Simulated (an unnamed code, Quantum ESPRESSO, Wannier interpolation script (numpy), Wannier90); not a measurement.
# Spin Hall response of LiPb, part 2 of 2

Wanted: a Wannier model of LiPb with spin–orbit coupling and its spin Hall conductivity.

Quantum ESPRESSO and Wannier90; PBE, plane waves, spinors with spin–orbit coupling; Wannier interpolation.

So far. Step 2 (The state with spin–orbit coupling): The run, held to time reversal, converged; its Fermi energy lies at 8.51 eV on this program's zero.

The database entry behind the starting cell is an old determination (1941), so it need not match the best structure at ambient conditions.

**7. Check of the interpolation**

Level of this step: PBE plane-wave DFT on spinors with spin-orbit coupling, PseudoDojo norm-conserving fully relativistic potentials; Wannier interpolation (Wannier90).

Before any sum the model is held against the path.

File w.win:

```
(the same file with)
geninterp = true
```

Run with:

```console
$ OMP_NUM_THREADS=1 postw90.x w > geninterp.out
```

Output:

```text
[excerpt: banners, tables of k-points and intermediate centres left out]
                                    SYSTEM
                                    ------
                              Lattice Vectors (Ang)
                    a_1     3.522000   0.000000   0.000000
                    a_2     0.000000   3.522000   0.000000
                    a_3     0.000000   0.000000   3.522000
                   Unit Cell Volume:      43.68859  (Ang^3)
                        Reciprocal-Space Vectors (Ang^-1)
                    b_1     1.783982   0.000000   0.000000
                    b_2     0.000000   1.783982   0.000000
                    b_3     0.000000   0.000000   1.783982
 *----------------------------------------------------------------------------*
 |   Site       Fractional Coordinate          Cartesian Coordinate (Ang)     |
 +----------------------------------------------------------------------------+
 | li   1   0.50000   0.50000   0.50000   |    1.76100   1.76100   1.76100    |
 | pb   1   0.00000   0.00000   0.00000   |    0.00000   0.00000   0.00000    |
 *----------------------------------------------------------------------------*
 *-------------------------------- POSTW90 -----------------------------------*
 |  Number of Wannier Functions               :                16             |
 |  Number of electrons per state             :                 1             |
 |  Scissor shift applied to conduction bands :             0.000             |
 |  Number of valence bands                   :       not defined             |
 |  Fermi energy (eV)                         :             0.000             |
 |  Output verbosity (1=low, 5=high)          :                 1             |
 |  Timing Level (1=low, 5=high)              :                 1             |
[... cut ...]
 |  Global interpolation k-points defined     :                 F             |
 *----------------------------------------------------------------------------*
 *----------------------------------------------------------------------------*
 *------------------------Generic Band Interpolation--------------------------*
 |  Compute Properties at given k-points      :                 T             |
 |  Calculate band gradients                  :                 F             |
 |  Write data into a single file             :                 T             |
 *----------------------------------------------------------------------------*
 *---------------------------------- K-MESH ----------------------------------*
 +----------------------------------------------------------------------------+
 |                    Distance to Nearest-Neighbour Shells                    |
 |                    ------------------------------------                    |
 |          Shell             Distance (Ang^-1)          Multiplicity         |
 |          -----             -----------------          ------------         |
 +----------------------------------------------------------------------------+
 | The b-vectors are chosen automatically                                     |
 | The following shells are used:                       1                     |
 +----------------------------------------------------------------------------+
 |                        Shell   # Nearest-Neighbours                        |
 |                        -----   --------------------                        |
 |                          1               6                                 |
 +----------------------------------------------------------------------------+
 | Completeness relation is fully satisfied [Eq. (B1), PRB 56, 12847 (1997)]  |
 +----------------------------------------------------------------------------+
 |                  b_k Vectors (Ang^-1) and Weights (Ang^2)                  |
 |                  ----------------------------------------                  |
 |            No.         b_k(x)      b_k(y)      b_k(z)        w_b           |
 |            ---        --------------------------------     --------        |
 +----------------------------------------------------------------------------+
 |                           b_k Directions (Ang^-1)                          |
 |                           -----------------------                          |
 |            No.           x           y           z                         |
 |            ---        --------------------------------                     |
 +----------------------------------------------------------------------------+
 Reading restart information from file w.chk :
 written on   at 19:36:29 ... done
 *---------------------------------------------------------------------------*
 |                      Generic Band Interpolation routines                  |
 *---------------------------------------------------------------------------*
 |                                All done.                                  |
 *---------------------------------------------------------------------------*
 *===========================================================================*
 *===========================================================================*
 All done: postw90 exiting
```

Wannier model against the run's bands. The electronic bands at the labelled points (eV, zero at the Fermi level; # counts the bands kept):

```csv
point,#3,#4,#5,#6,#7,#8,#9,#10
Γ,1.28,1.28,2.94,2.94,2.94,2.94,5.76,5.76
halfway,-1.43,-1.43,2.68,2.68,3.84,3.84,6.51,6.51
X,-3.93,-3.93,4.31,4.31,5.60,5.60,6.22,6.22
halfway,-3.43,-3.43,0.17,0.17,4.75,4.75,5.95,5.95
M,-3.11,-3.11,-2.27,-2.27,2.45,2.45,6.39,6.39
halfway,-1.22,-1.22,-0.33,-0.33,4.41,4.41,6.88,6.88
Γ,1.28,1.28,2.94,2.94,2.94,2.94,5.76,5.76
halfway,-0.86,-0.86,0.30,0.30,0.32,0.32,7.30,7.30
R,-1.59,-1.59,0.12,0.12,0.12,0.12,2.65,2.65
halfway,-2.83,-2.83,0.48,0.48,1.59,1.59,4.39,4.39
X,-3.93,-3.93,4.31,4.31,5.60,5.60,6.22,6.22
```

The same for DFT:

```
point     #3     #4     #5     #6    #7    #8    #9   #10
    Γ   1.28   1.28   2.94   2.94  2.94  2.94  5.76  5.76
    X  -3.93  -3.93   3.87   3.87  5.60  5.60  6.22  6.22
    M  -3.11  -3.11  -2.27  -2.27  2.45  2.45  6.39  6.39
    Γ   1.28   1.28   2.94   2.94  2.94  2.94  5.76  5.76
    R  -1.59  -1.59   0.12   0.12  0.12  0.12  2.65  2.65
    X  -3.93  -3.93   3.87   3.87  5.60  5.60  6.22  6.22
```

Read from the output:

```yaml
miss_along_the_path_near_the_fermi_energy_r_m_s: 0.0694 eV
miss_along_the_path_near_the_fermi_energy_largest: 0.2399 eV
```

**8. Berry-phase sums**

Now the model is summed over the zone. Several meshes show the convergence; the finer ones use the symmetry of the state to skip equivalent points.

A script takes Wannier90's subspace and gauge as they are, with no iterations of its own, and reads the exact spin matrices. Pairs of states closer than 0.02 eV are damped in the spin and orbital sums (the key broadening serves the optics alone). Meshes are rounded to multiples of the Wannier mesh, and the results are averaged over the point group, which imposes its zeros and equalities. The key l_leaves_out drops the listed p shells from the orbital operator. 

File berry.in:

```
seed = w
model = wannier90
reduce_mesh = true
fermi_energy = 8.51441
temperature = 300
threads = 2
electrons = 5
meshes = 28 28 28  60 60 60  88 88 88
outer_window = -1.99 26.75
frozen_window = -1.99 11.51
l_leaves_out = 2  # p shells of the metals
broadening = 0.05
```

Run with:

```console
$ python berry.py berry.in
```

Output:

```text
Wannier interpolation of Berry-phase quantities

 bands 34, functions 16, k-points 64 (4 4 4), neighbours 6
 states in the outer window: 16 to 32; frozen: 4 to 14
 subspace: Omega_I = 22.5575 A^2 [...]; least singular value of the projections 4.61e-01; [...]; share on the trial orbitals 0.9620
 total spread 35.6551 A^2
   n      centre (A)                     spread (A^2)
   1    1.7610    1.7610    1.7610     2.5655
   2    1.7610    1.7610    1.7610     2.5655
   3    1.7610    1.7610    1.7610     2.2794
   4    1.7610    1.7610    1.7610     2.2794
   5    1.7610    1.7610    1.7610     2.2794
   6    1.7610    1.7610    1.7610     2.2794
[...]
sums are averaged over 96 operations of the point group (48 with time reversal)
 Fermi level of the model for 5 electrons at 300 K: 8.6571 eV (+143 meV from the typed one)
 model ready after 1 s

 anomalous Hall conductivity at the Fermi level (S/cm)
   mesh            T = 0: yz          zx          xy    |  T: yz          zx          xy       seconds   points summed
   28   28   28          0.0         0.0         0.0  |         0.0         0.0         0.0       6.6     21952
   60   60   60          0.0         0.0         0.0  |         0.0         0.0         0.0       2.4      7680
   88   88   88          0.0         0.0         0.0  |         0.0         0.0         0.0       6.9     23296
 mesh 28 28 28: spin Hall z:xy x:yz y:zx    -174.7    -174.7    -174.7; orbital     538.9     538.9     538.9; Nernst   0.000   0.000   0.000
 mesh 60 60 60: spin Hall z:xy x:yz y:zx    -137.1    -137.1    -137.1; orbital     613.6     613.6     613.6; Nernst   0.000   0.000   0.000
 mesh 88 88 88: spin Hall z:xy x:yz y:zx    -162.2    -162.2    -162.2; orbital     562.8     562.8     562.8; Nernst   0.000   0.000   0.000
 largest part removed by the averaging on the shifted mesh 28 28 28 (noise of model and mesh): ahc 0, shc 7, ohc 9

 at the Fermi level, T = 300 K: states below 4.998, density of states 0.763 /eV a cell
[...]
plasma energies xx yy zz (eV):    7.980    7.980    7.980
[...]
spin Hall conductivity ((hbar/e) S/cm); rows current, columns field
   x         0.0        0.0        0.0
             0.0        0.0     -162.2
             0.0      162.2        0.0
   y         0.0        0.0      162.2
             0.0        0.0        0.0
          -162.2        0.0        0.0
   z         0.0     -162.2        0.0
           162.2        0.0        0.0
             0.0        0.0        0.0
 orbital (atom-centred) Hall conductivity ((hbar/e) S/cm); rows current, columns field
   x         0.0        0.0        0.0
             0.0        0.0      562.8
             0.0     -562.8        0.0
   y         0.0        0.0     -562.8
             0.0        0.0        0.0
           562.8        0.0        0.0
   z         0.0      562.8        0.0
          -562.8        0.0        0.0
             0.0        0.0        0.0
[...]
done after 17 s
```

It took 18 s on 2 threads; peak memory 0.12 GiB; 34 s of CPU time.

The model misses the run's bands near the Fermi energy by more than 50 meV r.m.s. or 400 meV, so its sums are not taken as properties.

This step gave:

```
least singular value of the projections            : 0.4610
miss along the path near the Fermi energy, r.m.s.  : 0.0694 eV
miss along the path near the Fermi energy, largest : 0.2399 eV
```

**9. Spin Hall conductivity by postw90**

postw90 gives one component by its own formula, as a check of size and sign.

File w.win:

```
(the same file with)
berry = true
berry_task = shc
shc_method = qiao
berry_kmesh = 28 28 28
shc_alpha = 1
shc_beta = 2
shc_gamma = 3
kubo_adpt_smr = false
kubo_smr_fixed_en_width = 0.05
fermi_energy_min = 7.5144
fermi_energy_max = 9.5144
fermi_energy_step = 0.1
```

Run with:

```console
$ OMP_NUM_THREADS=1 mpirun -n 2 postw90.x w > shc.out
```

Output:

```text
[excerpt: banners, tables of k-points and intermediate centres left out]
                                    SYSTEM
                                    ------
                              Lattice Vectors (Ang)
                    a_1     3.522000   0.000000   0.000000
                    a_2     0.000000   3.522000   0.000000
                    a_3     0.000000   0.000000   3.522000
                   Unit Cell Volume:      43.68859  (Ang^3)
                        Reciprocal-Space Vectors (Ang^-1)
                    b_1     1.783982   0.000000   0.000000
                    b_2     0.000000   1.783982   0.000000
                    b_3     0.000000   0.000000   1.783982
 *----------------------------------------------------------------------------*
 |   Site       Fractional Coordinate          Cartesian Coordinate (Ang)     |
 +----------------------------------------------------------------------------+
 | li   1   0.50000   0.50000   0.50000   |    1.76100   1.76100   1.76100    |
 | pb   1   0.00000   0.00000   0.00000   |    0.00000   0.00000   0.00000    |
 *----------------------------------------------------------------------------*
 *-------------------------------- POSTW90 -----------------------------------*
 |  Number of Wannier Functions               :                16             |
 |  Number of electrons per state             :                 1             |
 |  Scissor shift applied to conduction bands :             0.000             |
 |  Number of valence bands                   :       not defined             |
 |  Fermi energy     :      21 steps from    7.514 to    9.514 eV             |
 |  Output verbosity (1=low, 5=high)          :                 1             |
 |  Timing Level (1=low, 5=high)              :                 1             |
[... cut ...]
 +----------------------------------------------------------------------------+
 | Completeness relation is fully satisfied [Eq. (B1), PRB 56, 12847 (1997)]  |
 +----------------------------------------------------------------------------+
 |                  b_k Vectors (Ang^-1) and Weights (Ang^2)                  |
 |                  ----------------------------------------                  |
 |            No.         b_k(x)      b_k(y)      b_k(z)        w_b           |
 |            ---        --------------------------------     --------        |
 +----------------------------------------------------------------------------+
 |                           b_k Directions (Ang^-1)                          |
 |                           -----------------------                          |
 |            No.           x           y           z                         |
 |            ---        --------------------------------                     |
 +----------------------------------------------------------------------------+
 Reading restart information from file w.chk :
 written on   at 19:36:29 ... done
 Reading overlaps from w.mmn in get_AA_R
 Reading spin matrices from w.spn in get_SS_R : Created
 Reading spin matrices from w.spn in get_SHC_R : Created
 Reading overlaps from w.mmn in get_SHC_R
 Properties calculated in module  b e r r y
   * Spin Hall Conductivity
     Qiao's SHC (Phys.Rev.B 98.214402)
     Fermi energy scan
 Calculation started
   k-points       wall      diff
 Interpolation grid: 28 28 28
 Using fixed smearing
       fixed smearing width    0.050 eV
 Output data files related to Spin Hall conductivity:
   * w-shc-fermiscan.dat
 All done: postw90 exiting
```

T = 0 K, mesh [28, 28, 28]. Table of spin Hall conductivity, z:xy by shift of the Fermi energy, zero at the Fermi energy typed for the model:

| shift of the Fermi energy (eV) | spin Hall conductivity, z:xy ((hbar/e) S/cm) |
| --- | --- |
| -1.000 | 54.2 |
| -0.900 | 40.5 |
| -0.800 | 27 |
| -0.700 | 9.8 |
| -0.600 | -6.3 |
| -0.500 | -33.1 |
| -0.400 | -85.8 |
| -0.300 | -158 |
| -0.200 | -207 |
| -0.100 | -225 |
| 0.000 | -202 |
| 0.100 | -213 |
| 0.200 | -192 |
| 0.300 | 452 |
| 0.400 | -166 |
| 0.500 | -158 |
| 0.600 | -141 |
| 0.700 | 99.3 |
| 0.800 | -108 |
| 0.900 | -81 |
| 1.000 | -74 |

The scan is centred on the Fermi energy typed for the model. At zero temperature and on this coarse mesh it is a rough check.

**10. What came out**

* Hall conductivities: none obtained

What this shows: No Hall value is taken from this chain: the model missed its limits, as told above.

[Logs and program files are shortened in this print: banners, set-up blocks, solver, clock and traceback lines can be left out without a mark of their own.]

[Logs are printed without paths, hosts, clocks, repeated set-up lines and the standing remarks that a program may print on its own settings, such as how far it seeks lower states.]

[Hosts, paths, dates, database ids (printed as entryN), source tags and the programs' standing remarks are cut or masked in the printed files.]

[Where a cell is said to come from a database of computed structures, the database is the Materials Project.]

[Lattice constants of own cells that a recipe calls measured were typed without a cited source.]

[This study's Quantum ESPRESSO runs used version 7.5.]
